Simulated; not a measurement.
# BaTiO3 (R3m): a band-gap study from LDA to G0W0 at the band limit, part 3 of 3

The study climbs from cheap functionals to G0W0 on BaTiO3 (R3m) and then asks what each convergence step is worth.

Density functionals, hybrids, G0W0, plane waves, PAW. Known limits of the many-body steps: not at the basis limit; no spin-orbit coupling.

So far. Step 8 (G0W0, 6×6×6 mesh, 646 empty bands, screening to 270 eV …): Against the run with 6×6×6 mesh, 381 empty bands, screening to 190 eV, hard PAW files, the gap moves by +0.03 eV. Step 9 (G0W0, 6×6×6 mesh, 1079 empty bands, screening to 380 …): Against the run with 6×6×6 mesh, 646 empty bands, screening to 270 eV, hard PAW files, the gap moves by +0.03 eV.

In doubt: masses and optical values from hybrid runs of this build are listed as unsure (steps 10, 11), which bears on the screening that GW takes from such a start; the elements are of a kind flagged for part-filled d or f shells, though by formal charges that shell is empty here, so the flag may not apply.

### Step 10. G0W0@HSE06, 6×6×6 mesh, 381 empty bands, screening to 190 eV, hard PAW files

The same correction from a different start measures what one shot leaves open. Bands and cutoff differ from the step before, so it is read against an earlier run that matches them.

This step: G0W0 on HSE06, plane waves, PAW.

input.yaml

```yaml
crystal:
  lattice:
    - [2.8273666084, 1.6323808724, 2.3183934932]
    - [-2.8273666084, 1.6323808724, 2.3183934932]
    - [0.0, -3.2647617449, 2.3183934932]
  atoms:
    - { symbol: Ba, position: [0.0, 0.0, 0.0] }
    - { symbol: Ti, position: [0.4845, 0.4845, 0.4845] }
    - { symbol: O, position: [0.5086, 0.5086, 0.0175] }
    - { symbol: O, position: [0.0175, 0.5086, 0.5086] }
    - { symbol: O, position: [0.5086, 0.0175, 0.5086] }
kpoints:
  mp_grid: { grid: [6, 6, 6] }
hamiltonian:
  xc: hse06
  pseudopotentials: { kind: paw, source: dft }
scf:
  occupations: { method: fixed }
gw:
  n_empty_bands: 381
  ecut_chi: 190.0
  qp_bands: [v2, c2]
  qp_kpoints: band_edges
  screening: { model: contour_deformation }
```

Launch:

```
dft run input.yaml --threads 4 --pin off --max-ram 138240MiB --backend cuda --events-out ev --progress --plain --runs-dir out --devices 1 --max-vram 26GiB
```

Numbers of over 12 decimals in the logs are rounded to 6 here.

The program printed:

```text
GPUs: using 1 of 1 available (devices: 1).
[...]
GPU FFT provider: cuFFT
GPU libraries: cuBLAS 13.8.2, cuFFT 12.4.0, cuSOLVER 12.3.4
Crystal: 5 atoms, lattice volume = 64.201 Å³
Basis set: ecut = 930 eV, 4103 PW (Γ)
Bands: 25, of which v1, the nominal top of the filled ones, is band 20 counted from 1 (19 counted from 0)
Symmetry: 6 space group operations
[...]
k-points: 32 of 216 (time reversal used)
[...]
1    21     13.1597   -12.4377    -5.9171   -18.8833  0.7793    13.6912    13.6881  root
     1    22     13.5088   -12.8848    -6.0240   -19.4485  0.7729    14.0518    14.0484  root
[...]
31    19      9.2147   -25.8858     4.0485   -21.8763  0.7640     9.2536     9.2537  root
    31    20      9.2281   -25.9094     4.0572   -21.8920  0.7640     9.2678     9.2679  root
    31    21     15.3286   -14.0837    -7.0585   -21.6447  0.7334    15.8354    15.8310  root
    31    22     15.4984   -14.2028    -7.1345   -21.8421  0.7306    16.0077    16.0032  root
[key lines of the parts left out:]
Free energy (F): -10148.601531 eV
Fermi energy:    9.228111 eV
```

It took 4.5 min on 1 × NVIDIA H100 80GB HBM3 (shared by 3 runs) with 4 threads of AMD EPYC 7R13 (Zen 3), shared host; peak memory 4 GiB.

This step gave:

| Quantity | Value |
| --- | --- |
| bands summed | 401 |
| RPA ε∞ on this mesh (eigenvalues) | 4.072, 4.362, 4.362 |
| plane waves in the screening matrix | 389 |
| G0W0 gap on the mesh | 4.371 eV |
| k of the valence top | -0.5, -0.5, -0.5 |
| k of the conduction bottom | 0, 0, 0 |
| starting gap on the mesh | 3.883 eV |
| least direct G0W0 gap on the computed points | 4.772 eV |

Against the run with 6×6×6 mesh, 381 empty bands, screening to 190 eV, hard PAW files on LDA, the gap moves by +0.26 eV, while the start moved by +1.54 eV.

### Step 11. G0W0@PBE0, 6×6×6 mesh, 381 empty bands, screening to 190 eV, hard PAW files

This step: G0W0 on PBE0, plane waves, PAW.

Edit input.yaml of step 10 so:

```diff
@@ -14,3 +14,3 @@
 hamiltonian:
-  xc: hse06
+  xc: pbe0
   pseudopotentials: { kind: paw, source: dft }
```

The program printed:

```text
GPUs: using 1 of 1 available (devices: 1).
[...]
GPU FFT provider: cuFFT
GPU libraries: cuBLAS 13.8.2, cuFFT 12.4.0, cuSOLVER 12.3.4
Crystal: 5 atoms, lattice volume = 64.201 Å³
Basis set: ecut = 930 eV, 4103 PW (Γ)
Bands: 25, of which v1, the nominal top of the filled ones, is band 20 counted from 1 (19 counted from 0)
Symmetry: 6 space group operations
[...]
k-points: 32 of 216 (time reversal used)
[...]
1    21     13.5219   -12.4092    -5.7811   -18.4842  0.7919    13.8166    13.8158  root
     1    22     13.8767   -12.8615    -5.8808   -19.0480  0.7860    14.1833    14.1824  root
[...]
31    19      8.8236   -25.8912     3.9076   -22.2803  0.7772     9.1195     9.1203  root
    31    20      8.8368   -25.9146     3.9161   -22.2961  0.7772     9.1336     9.1344  root
    31    21     15.7192   -14.0747    -6.8602   -21.2270  0.7503    16.0125    16.0113  root
    31    22     15.8902   -14.1953    -6.9335   -21.4256  0.7477    16.1882    16.1870  root
[key lines of the parts left out:]
Free energy (F): -10148.098426 eV
Fermi energy:    8.836791 eV
```

Run time: 4.7 min. Hardware: 1 × NVIDIA H100 80GB HBM3 (shared by 3 runs) with 4 threads; peak memory 3.9 GiB; 7.7 min of CPU time.

Numbers from this step:

```
bands summed                                 : 401
RPA ε∞ on this mesh (eigenvalues)            : 3.836, 4.091, 4.091
plane waves in the screening matrix          : 389
G0W0 gap on the mesh                         : 4.631 eV
k of the valence top                         : -0.5, -0.5, -0.5
k of the conduction bottom                   : 0, 0, 0
starting gap on the mesh                     : 4.635 eV
least direct G0W0 gap on the computed points : 5.026 eV
```

Against the run with 6×6×6 mesh, 381 empty bands, screening to 190 eV, hard PAW files on HSE06, the gap moves by +0.26 eV, while the start moved by +0.75 eV.

### Step 12. The ladder

Times are wall times on 1 × NVIDIA H100 80GB HBM3 (shared by 3 runs) with 4 threads of AMD EPYC 7R13 (Zen 3), shared host, good to a factor of about two. G0W0 rows are gaps on the mesh, lowered by the amount that the mesh misses the start's edges, a rough step that assumes the same correction there.

```
                                 level  gap (eV)  least direct gap (eV)     time
                                   LDA      2.35                   2.69    7.4 s
                               LDA+SOC      2.35                   2.63    9.1 s
                                 HSE06      3.89                   4.21     19 s
                             HSE06+SOC      3.88                   4.15     61 s
  G0W0@LDA (168 empty bands, hard PAW)      4.08                      -     72 s
  G0W0@LDA (381 empty bands, hard PAW)      4.12                      -    2 min
  G0W0@LDA (646 empty bands, hard PAW)      4.15                      -    5 min
 G0W0@LDA (1079 empty bands, hard PAW)      4.18                      -   11 min
G0W0@HSE06 (381 empty bands, hard PAW)      4.37                      -  4.5 min
 G0W0@PBE0 (381 empty bands, hard PAW)      4.63                      -  4.7 min
```

### Step 13. Adding up the best estimate

```
                                                                   term      eV  running total (eV)
                                             G0W0 on the mesh, top rung   4.175               4.175
to the limit, by a line in one over the bands through the two top rungs  +0.039               4.214
                                            spin-orbit change, from LDA  −0.010               4.205
```

Changes that are not added in, each against a run with equal bands and cutoff:

```
     change     eV
start HSE06  +0.26
 start PBE0  +0.52
```

### Step 14. Results

| Item | Value |
| --- | --- |
| LDA gap | 2.35 eV, indirect |
| HSE06 | 3.89 eV |
| G0W0, top rung on the mesh | 4.18 eV |
| best estimate, G0W0@LDA with spin-orbit change | 4.20 eV |
| GW settings of the top rung | 6×6×6 mesh, 1079 empty bands, screening to 380 eV, hard PAW files |
| known limits | one-shot GW, static lattice; one k mesh, untested |

In words: The best estimate for G0W0@LDA is 4.20 eV, indirect by LDA+SOC, against 2.35 eV at the start (both with spin-orbit coupling). The pair of rungs below gives a limit −0.01 eV away. Of the changes left open the largest, +0.52 eV, comes from starting at PBE0. Among the functionals HSE06 comes nearest: −0.32 eV from the estimate without its spin-orbit term (4.21 eV). All runs took 30 min, 95 % of it in G0W0.

[Paths, hosts, dates, memory and timing lines, banners, echoed tables and standing remarks are left out of the program output.]

[Logs are printed without paths, hosts, clocks, repeated set-up lines and the standing remarks that a program may print on its own settings, such as how far it seeks lower states.]

[Runs of the session that timed out or met a known fault of the program may be left out.]

[Cells called generated may have been cut or substituted from an entry of the Crystallography Open Database or the Materials Project.]

[Hosts, paths, dates, database ids (printed as entryN), source tags and the programs' standing remarks are cut or masked in the printed files.]
